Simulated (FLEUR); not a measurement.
# Magnetic state of SmSF from several starts

A self-consistent run ends on one state, which hangs on the start. Several orders of SmSF are started in FLEUR and their energies compared.

Program: FLEUR MaX-R8.1. Level of theory: PBE with U = 6 eV on Sm f; all-electron FLAPW, Dirac cores, scalar-relativistic bands. Results are calculated unless marked as measured.

Most raw output is cut from this account.

### 1. Starting point

The structure is tetragonal, space group P4/nmm (No. 129). The conventional cell has a = 3.884 Å, b = 3.884 Å, c = 6.880 Å, α = 90.00°, β = 90.00°, γ = 90.00°. Sm has 4 F at 2.50 Å and 5 S at 2.87 Å nearest. Nearest to S lie 5 Sm at 2.87 Å. F has 4 Sm at 2.50 Å nearest. Farther neighbours and most contacts between anions are not listed.

Coordinates:

```cif
data_structure
_symmetry_space_group_name_H-M 'P4/nmm:1'
_symmetry_Int_Tables_number 129
_cell_length_a 3.8836
_cell_length_b 3.8836
_cell_length_c 6.8795
_cell_angle_alpha 90.000
_cell_angle_beta 90.000
_cell_angle_gamma 90.000
_cell_volume 103.76
loop_
_atom_site_label
_atom_site_type_symbol
_atom_site_symmetry_multiplicity
_atom_site_Wyckoff_symbol
_atom_site_fract_x
_atom_site_fract_y
_atom_site_fract_z
_atom_site_occupancy
Sm1 Sm 2 c 0.50000 0.00000 0.22943 1
S1 S 2 c 0.50000 0.00000 0.64700 1
F1 F 2 a 0.00000 0.00000 0.00000 1
```

### 2. Run 1 (ferro ++)

The parallel start comes first: it shows whether parallel moments hold. A Hubbard U acts on the open shell, since semilocal functionals spread its electrons too much.

The file n_mmp_mat seeds the f occupations with whole cubic orbitals by Hund's first rule, so that the U acts from the first pass. inpgen writes inp.xml from crystal.txt; cutoffs, mixing, functional, smearing and local orbitals are then set in the file. The k list default-1 (kpts.xml, not shown) is a Γ-centred 6×6×6 mesh; where the ranks do not divide the number of points, some are split in two of half the weight.

inp.xml

```
<?xml version="1.0" encoding="UTF-8" standalone="no"?>
<fleurInput fleurInputVersion="0.39">
   <comment>
      SmSF
   </comment>
   <calculationSetup>
      <cutoffs Kmax="3.61" Gmax="10.8" GmaxXC="10.8" numbands="0"/>
      <scfLoop itmax="130" minDistance="0.0001" maxIterBroyd="15" imix="Anderson" alpha="0.05" precondParam="0.0" spinf="2.0" sdNocoIR="T"/>
      <coreElectrons ctail="T" frcor="F" kcrel="0" coretail_lmax="0"/>
      <xcFunctional name="pbe" relativisticCorrections="F"/>
      <magnetism jspins="2"/>
      <soc l_soc="F" theta="0.0" phi="0.0" spav="F"/>
      <expertModes spex="0" secvar="F"/>
      <geometryOptimization l_f="F" forcealpha="1.0" forcemix="BFGS" epsdisp="0.00001" epsforce="0.00001"/>
      <ldaU l_linMix="F" mixParam="0.05" spinf="1.0"/>
   </calculationSetup>
   <cell>
      <bzIntegration valenceElectrons="58.0" mode="hist" fermiSmearingEnergy="0.00293995">
         <kPointListSelection listName="default-1"/>
         <xi:include xmlns:xi="http://www.w3.org/2001/XInclude" href="kpts.xml"> </xi:include>
      </bzIntegration>
      <xi:include xmlns:xi="http://www.w3.org/2001/XInclude" href="sym.xml"> </xi:include>
      <bulkLattice scale="1.0">
         <bravaisMatrix>
            <row-1>    7.3389403774965594     0.0000000000000000     0.0000000000000000</row-1>
            <row-2>    0.0000000000000000     7.3389403774965594     0.0000000000000000</row-2>
            <row-3>    0.0000000000000000     0.0000000000000000    13.0003708741857000</row-3>
         </bravaisMatrix>
      </bulkLattice>
   </cell>
   <atomSpecies>
      <species name="Samarium (5.002" element="Sm" atomicNumber="62">
         <mtSphere radius="2.8" gridPoints="925" logIncrement="0.014"/>
         <atomicCutoffs lmax="10" lnonsphr="8"/>
         <electronConfig flipSpins="F">
            <coreConfig>(1s1/2) (2s1/2) (2p1/2) (2p3/2) (3s1/2) (3p1/2) (3p3/2) (4s1/2) (3d3/2) (3d5/2) (4p1/2) (4p3/2) (4d3/2) (4d5/2)</coreConfig>
            <valenceConfig>(5s1/2) (5p1/2) (5p3/2) (6s1/2) (4f5/2) (4f7/2)</valenceConfig>
            <stateOccupation state="(4f5/2)" spinUp="2.0724285714286" spinDown="0.499"/>
            <stateOccupation state="(4f7/2)" spinUp="3.4285714285714" spinDown="0.0"/>
         </electronConfig>
         <energyParameters s="6" p="6" d="5" f="4"/>
         <ldaU l="3" U="6.0" J="0.0" l_amf="F"/>
         <lo type="SCLO" l="0" n="5" eDeriv="0"/>
         <lo type="SCLO" l="1" n="5" eDeriv="0"/>
      </species>
      <species name="Sulfur (S)" element="S" atomicNumber="16">
         <mtSphere radius="2.49" gridPoints="823" logIncrement="0.014"/>
         <atomicCutoffs lmax="10" lnonsphr="8"/>
         <electronConfig flipSpins="F">
            <coreConfig>(1s1/2) (2s1/2) (2p1/2) (2p3/2)</coreConfig>
            <valenceConfig>(3s1/2) (3p1/2) (3p3/2)</valenceConfig>
            <stateOccupation state="(3p1/2)" spinUp="0.666667" spinDown="0.666667"/>
            <stateOccupation state="(3p3/2)" spinUp="1.333333" spinDown="1.333333"/>
         </electronConfig>
         <energyParameters s="3" p="3" d="3" f="4"/>
      </species>
      <species name="Fluorine (F)" element="F" atomicNumber="9">
         <mtSphere radius="1.66" gridPoints="549" logIncrement="0.02"/>
         <atomicCutoffs lmax="6" lnonsphr="4"/>
         <electronConfig flipSpins="F">
            <coreConfig>(1s1/2)</coreConfig>
            <valenceConfig>(2s1/2) (2p1/2) (2p3/2)</valenceConfig>
            <stateOccupation state="(2p1/2)" spinUp="0.833333" spinDown="0.833333"/>
            <stateOccupation state="(2p3/2)" spinUp="1.666667" spinDown="1.666667"/>
         </electronConfig>
         <energyParameters s="2" p="2" d="3" f="4"/>
      </species>
   </atomSpecies>
   <atomGroups>
      <atomGroup species="Samarium (5.002">
         <relPos label="                   1">1.000/4.000 -1.000/4.000 .2294300000</relPos>
         <relPos label="                   2">-1.000/4.000 1.000/4.000 -.2294300000</relPos>
         <force calculate="T" relaxXYZ="TTT"/>
      </atomGroup>
      <atomGroup species="Sulfur (S)">
         <relPos label="                   3">1.000/4.000 -1.000/4.000 -.3530000000</relPos>
         <relPos label="                   4">-1.000/4.000 1.000/4.000 .3530000000</relPos>
         <force calculate="T" relaxXYZ="TTT"/>
      </atomGroup>
      <atomGroup species="Fluorine (F)">
         <relPos label="                   5">-1.000/4.000 -1.000/4.000 .0000000000</relPos>
         <relPos label="                   6">1.000/4.000 1.000/4.000 .0000000000</relPos>
         <force calculate="T" relaxXYZ="TTT"/>
      </atomGroup>
   </atomGroups>
   <output dos="F" band="F" slice="F">
      <bandDOS minEnergy="-.5*Htr" maxEnergy="0.5*Htr" sigma="0.015" storeEVData="T"/>
      <plotting iplot="0" polar="F">
         <plot TwoD="T" vec1="  1.0  0.0  0.0" vec2="  0.0  1.0  0.0" vec3="  0.0  0.0  1.0" zero="  0.0  0.0  0.0" file="plot"/>
      </plotting>
      <moessbauerParams electricFieldGradient="F" isomerShift="F" coreHyperfine="F" valenceHyperfine="F"/>
   </output>
</fleurInput>
```

crystal.txt

```
SmSF
&input film=F cartesian=F /
3.88360000000  0.00000000000  0.00000000000
0.00000000000  3.88360000000  0.00000000000
0.00000000000  0.00000000000  6.87950000000
1.8897261246
1.0 1.0 1.0

6
62 0.50000000000  0.00000000000  0.22943000000 : 5.002
62 0.00000000000  0.50000000000  0.77057000000 : 5.002
16 0.50000000000  0.00000000000  0.64700000000
16 0.00000000000  0.50000000000  0.35300000000
9 0.00000000000  0.00000000000  0.00000000000
9 0.50000000000  0.50000000000  0.00000000000

&kpt div1=6 div2=6 div3=6 gamma=T /
```

Run with:

```
> OMP_NUM_THREADS=1 inpgen -f crystal.txt > inpgen.log  # inp.xml is then edited as shown
> OMP_NUM_THREADS=1 mpirun -n 4 fleur_MPI > fleur.log
```

It took 1.7 min on 4 MPI ranks of Intel Xeon Platinum 8375C at 2.90GHz (Ice Lake), shared host; peak memory 0.38 GiB.

Spin moment in the muffin-tin sphere by atom:

```tsv
atom	spin moment in the muffin-tin sphere (μB)
Sm1	5.02
Sm2	5.02
S3	-0.05
S4	-0.05
F5	-0.01
F6	-0.01
```

Numbers from this step:

```
free energy                                                       : -595060.2310 eV
program's band gap on this mesh (in a metal only a level spacing) : 0.6803 eV
magnetization                                                     : 10.00 μB
final state                                                       : ferromagnetic
```

After 37 cycles the largest moment stands at 5.02 μB.

### 3. Order 2, typed as antiferro +-

An opposed order shows whether neighbours prefer unlike signs.

inp.xml, as its differences from that of step 2:

```diff
@@ -45,2 +45,16 @@
       </species>
+      <species name="Samarium (-5.002" element="Sm" atomicNumber="62">
+         <mtSphere radius="2.8" gridPoints="925" logIncrement="0.014"/>
+         <atomicCutoffs lmax="10" lnonsphr="8"/>
+         <electronConfig flipSpins="F">
+            <coreConfig>(1s1/2) (2s1/2) (2p1/2) (2p3/2) (3s1/2) (3p1/2) (3p3/2) (4s1/2) (3d3/2) (3d5/2) (4p1/2) (4p3/2) (4d3/2) (4d5/2)</coreConfig>
+            <valenceConfig>(5s1/2) (5p1/2) (5p3/2) (6s1/2) (4f5/2) (4f7/2)</valenceConfig>
+            <stateOccupation state="(4f5/2)" spinUp="0.499" spinDown="2.0724285714286"/>
+            <stateOccupation state="(4f7/2)" spinUp="0.0" spinDown="3.4285714285714"/>
+         </electronConfig>
+         <energyParameters s="6" p="6" d="5" f="4"/>
+         <ldaU l="3" U="6.0" J="0.0" l_amf="F"/>
+         <lo type="SCLO" l="0" n="5" eDeriv="0"/>
+         <lo type="SCLO" l="1" n="5" eDeriv="0"/>
+      </species>
       <species name="Sulfur (S)" element="S" atomicNumber="16">
@@ -70,4 +84,7 @@
       <atomGroup species="Samarium (5.002">
-         <relPos label="                   1">1.000/4.000 -1.000/4.000 .2294300000</relPos>
-         <relPos label="                   2">-1.000/4.000 1.000/4.000 -.2294300000</relPos>
+         <relPos label="                   1">1.000/2.000 .0000000000 .2294300000</relPos>
+         <force calculate="T" relaxXYZ="TTT"/>
+      </atomGroup>
+      <atomGroup species="Samarium (-5.002">
+         <relPos label="                   2">.0000000000 1.000/2.000 -.2294300000</relPos>
          <force calculate="T" relaxXYZ="TTT"/>
@@ -75,4 +92,7 @@
       <atomGroup species="Sulfur (S)">
-         <relPos label="                   3">1.000/4.000 -1.000/4.000 -.3530000000</relPos>
-         <relPos label="                   4">-1.000/4.000 1.000/4.000 .3530000000</relPos>
+         <relPos label="                   3">1.000/2.000 .0000000000 -.3530000000</relPos>
+         <force calculate="T" relaxXYZ="TTT"/>
+      </atomGroup>
+      <atomGroup species="Sulfur (S)">
+         <relPos label="                   4">.0000000000 1.000/2.000 .3530000000</relPos>
          <force calculate="T" relaxXYZ="TTT"/>
@@ -80,4 +100,4 @@
       <atomGroup species="Fluorine (F)">
-         <relPos label="                   5">-1.000/4.000 -1.000/4.000 .0000000000</relPos>
-         <relPos label="                   6">1.000/4.000 1.000/4.000 .0000000000</relPos>
+         <relPos label="                   5">.0000000000 .0000000000 .0000000000</relPos>
+         <relPos label="                   6">1.000/2.000 1.000/2.000 .0000000000</relPos>
          <force calculate="T" relaxXYZ="TTT"/>
```

crystal.txt, as its differences from that of step 2:

```diff
@@ -10,3 +10,3 @@
 62 0.50000000000  0.00000000000  0.22943000000 : 5.002
-62 0.00000000000  0.50000000000  0.77057000000 : 5.002
+62 0.00000000000  0.50000000000  0.77057000000 : -5.002
 16 0.50000000000  0.00000000000  0.64700000000
```

The job ended after 3.4 min (4 MPI ranks; peak memory 0.5 GiB; 14 min of CPU time).

Spin moment in the muffin-tin sphere by atom:

```tsv
atom	spin moment in the muffin-tin sphere (μB)
Sm1	5.03
Sm2	-5.03
S3	0.02
S4	-0.02
F5	0.00
F6	0.00
```

Read from the output:

| Quantity | Value |
| --- | --- |
| free energy | -595060.2313 eV |
| program's band gap on this mesh (in a metal only a level spacing) | 0.7607 eV |
| magnetization | 0 μB |
| final state | antiferromagnetic |

It lies 0.136 meV a seeded atom under the first start, and its largest moment is 5.03 μB against 5.02 μB.

### 4. A faulty input

An input with a fault is tried, to see how the program answers.

inp.xml, as its differences from that of step 2:

```diff
@@ -7,3 +7,3 @@
       <cutoffs Kmax="3.61" Gmax="10.8" GmaxXC="10.8" numbands="0"/>
-      <scfLoop itmax="130" minDistance="0.0001" maxIterBroyd="15" imix="Anderson" alpha="0.05" precondParam="0.0" spinf="2.0" sdNocoIR="T"/>
+      <scfLoop itmax="50" minDistance="0.0001" maxIterBroyd="15" imix="Anderson" alpha="0.05" precondParam="0.0" spinf="2.0" sdNocoIR="T"/>
       <coreElectrons ctail="T" frcor="F" kcrel="0" coretail_lmax="0"/>
@@ -33,3 +33,3 @@
          <mtSphere radius="2.8" gridPoints="925" logIncrement="0.014"/>
-         <atomicCutoffs lmax="10" lnonsphr="8"/>
+         <atomicCutoffs lmax="3" lnonsphr="2"/>
          <electronConfig flipSpins="F">
@@ -47,3 +47,3 @@
          <mtSphere radius="2.49" gridPoints="823" logIncrement="0.014"/>
-         <atomicCutoffs lmax="10" lnonsphr="8"/>
+         <atomicCutoffs lmax="3" lnonsphr="2"/>
          <electronConfig flipSpins="F">
@@ -58,3 +58,3 @@
          <mtSphere radius="1.66" gridPoints="549" logIncrement="0.02"/>
-         <atomicCutoffs lmax="6" lnonsphr="4"/>
+         <atomicCutoffs lmax="3" lnonsphr="2"/>
          <electronConfig flipSpins="F">
```

crystal.txt is that of step 2.

Wall time 4.5 s (4 MPI ranks); peak memory 0.23 GiB.

The run ended with an error.

The program's message: “Too low eigenvalue detected”

The fault in the input: angular cutoffs far too low.

Cut so low, the expansion in the spheres can't match the plane waves at the boundary and loses the higher parts of the density; lmax 8 and lnonsphr 6 are usual.

### 5. Energies of the orders

Free energies are divided by the number of seeded atoms.

Orders:

```tsv
start	final state	typed order kept	energy over the lowest (meV a seeded atom)	largest sphere moment (μB)	net moment (μB a primitive cell)	mesh matched	CPU time (s)
ferro ++	ferromagnetic	yes	0.1363	5.025	10	yes	409.9
antiferro +-	antiferromagnetic	yes	0	5.027	0	yes	814.3
```

### 6. Spin–orbit coupling, moments along [001]

Spin–orbit coupling ties the spins to the lattice and lets orbital moments form.

A new self-consistent run of the start antiferro +-, with the moments along z. Here n_mmp_mat seeds f states of whole m by Hund's three rules.

inp.xml, as its differences from that of step 2:

```diff
@@ -6,3 +6,3 @@
    <calculationSetup>
-      <cutoffs Kmax="3.61" Gmax="10.8" GmaxXC="10.8" numbands="0"/>
+      <cutoffs Kmax="3.61" Gmax="10.8" GmaxXC="10.8" numbands="178"/>
       <scfLoop itmax="130" minDistance="0.0001" maxIterBroyd="15" imix="Anderson" alpha="0.05" precondParam="0.0" spinf="2.0" sdNocoIR="T"/>
@@ -11,3 +11,3 @@
       <magnetism jspins="2"/>
-      <soc l_soc="F" theta="0.0" phi="0.0" spav="F"/>
+      <soc l_soc="T" theta="0.0" phi="0.0" spav="F"/>
       <expertModes spex="0" secvar="F"/>
@@ -45,2 +45,16 @@
       </species>
+      <species name="Samarium (-5.002" element="Sm" atomicNumber="62">
+         <mtSphere radius="2.8" gridPoints="925" logIncrement="0.014"/>
+         <atomicCutoffs lmax="10" lnonsphr="8"/>
+         <electronConfig flipSpins="F">
+            <coreConfig>(1s1/2) (2s1/2) (2p1/2) (2p3/2) (3s1/2) (3p1/2) (3p3/2) (4s1/2) (3d3/2) (3d5/2) (4p1/2) (4p3/2) (4d3/2) (4d5/2)</coreConfig>
+            <valenceConfig>(5s1/2) (5p1/2) (5p3/2) (6s1/2) (4f5/2) (4f7/2)</valenceConfig>
+            <stateOccupation state="(4f5/2)" spinUp="0.499" spinDown="2.0724285714286"/>
+            <stateOccupation state="(4f7/2)" spinUp="0.0" spinDown="3.4285714285714"/>
+         </electronConfig>
+         <energyParameters s="6" p="6" d="5" f="4"/>
+         <ldaU l="3" U="6.0" J="0.0" l_amf="F"/>
+         <lo type="SCLO" l="0" n="5" eDeriv="0"/>
+         <lo type="SCLO" l="1" n="5" eDeriv="0"/>
+      </species>
       <species name="Sulfur (S)" element="S" atomicNumber="16">
@@ -70,4 +84,7 @@
       <atomGroup species="Samarium (5.002">
-         <relPos label="                   1">1.000/4.000 -1.000/4.000 .2294300000</relPos>
-         <relPos label="                   2">-1.000/4.000 1.000/4.000 -.2294300000</relPos>
+         <relPos label="                   1">1.000/2.000 .0000000000 .2294300000</relPos>
+         <force calculate="T" relaxXYZ="TTT"/>
+      </atomGroup>
+      <atomGroup species="Samarium (-5.002">
+         <relPos label="                   2">.0000000000 1.000/2.000 -.2294300000</relPos>
          <force calculate="T" relaxXYZ="TTT"/>
@@ -75,4 +92,7 @@
       <atomGroup species="Sulfur (S)">
-         <relPos label="                   3">1.000/4.000 -1.000/4.000 -.3530000000</relPos>
-         <relPos label="                   4">-1.000/4.000 1.000/4.000 .3530000000</relPos>
+         <relPos label="                   3">1.000/2.000 .0000000000 -.3530000000</relPos>
+         <force calculate="T" relaxXYZ="TTT"/>
+      </atomGroup>
+      <atomGroup species="Sulfur (S)">
+         <relPos label="                   4">.0000000000 1.000/2.000 .3530000000</relPos>
          <force calculate="T" relaxXYZ="TTT"/>
@@ -80,4 +100,4 @@
       <atomGroup species="Fluorine (F)">
-         <relPos label="                   5">-1.000/4.000 -1.000/4.000 .0000000000</relPos>
-         <relPos label="                   6">1.000/4.000 1.000/4.000 .0000000000</relPos>
+         <relPos label="                   5">.0000000000 .0000000000 .0000000000</relPos>
+         <relPos label="                   6">1.000/2.000 1.000/2.000 .0000000000</relPos>
          <force calculate="T" relaxXYZ="TTT"/>
```

crystal.txt, as its differences from that of step 2:

```diff
@@ -10,3 +10,3 @@
 62 0.50000000000  0.00000000000  0.22943000000 : 5.002
-62 0.00000000000  0.50000000000  0.77057000000 : 5.002
+62 0.00000000000  0.50000000000  0.77057000000 : -5.002
 16 0.50000000000  0.00000000000  0.64700000000
@@ -16,2 +16,3 @@
 
+&soc 0.0000000 0.0000000 /
 &kpt div1=6 div2=6 div3=6 gamma=T /
```

Elapsed: 22 min, on 4 MPI ranks; peak memory 0.99 GiB.

The run was cut off at its time limit.

After 54 cycles the density distance stands at 0.29 me/bohr³, above the threshold of 0.0001.

### 7. Outcome

- lowest state found: antiferromagnetic (typed antiferro +-)
- largest site spin moment: 5.03 μB
- next finished state: ferromagnetic, 0.136 meV a seeded atom higher

In words: The lowest state found is antiferromagnetic, reached from the start antiferro +-, with moments up to 5.03 μB. The two lowest states lie so close that the mesh, the functional or spin–orbit coupling could swap them. The self-consistent run with spin–orbit coupling gave no result. This is the lowest of 2 finished starts, no proof of the ground state. Open f shells have many stationary orbital fillings, so the state need not be the lowest, and spin-only moments miss the orbital part.

[Logs and program files are shortened in this print: banners, set-up blocks, solver, clock and traceback lines can be left out without a mark of their own.]

[Logs are printed without paths, hosts, clocks, repeated set-up lines and the standing remarks that a program may print on its own settings, such as how far it seeks lower states.]

[Hosts, paths, dates, database ids (printed as entryN), source tags and the programs' standing remarks are cut or masked in the printed files.]

[Where a cell is said to come from a database of computed structures, the database is the Materials Project.]
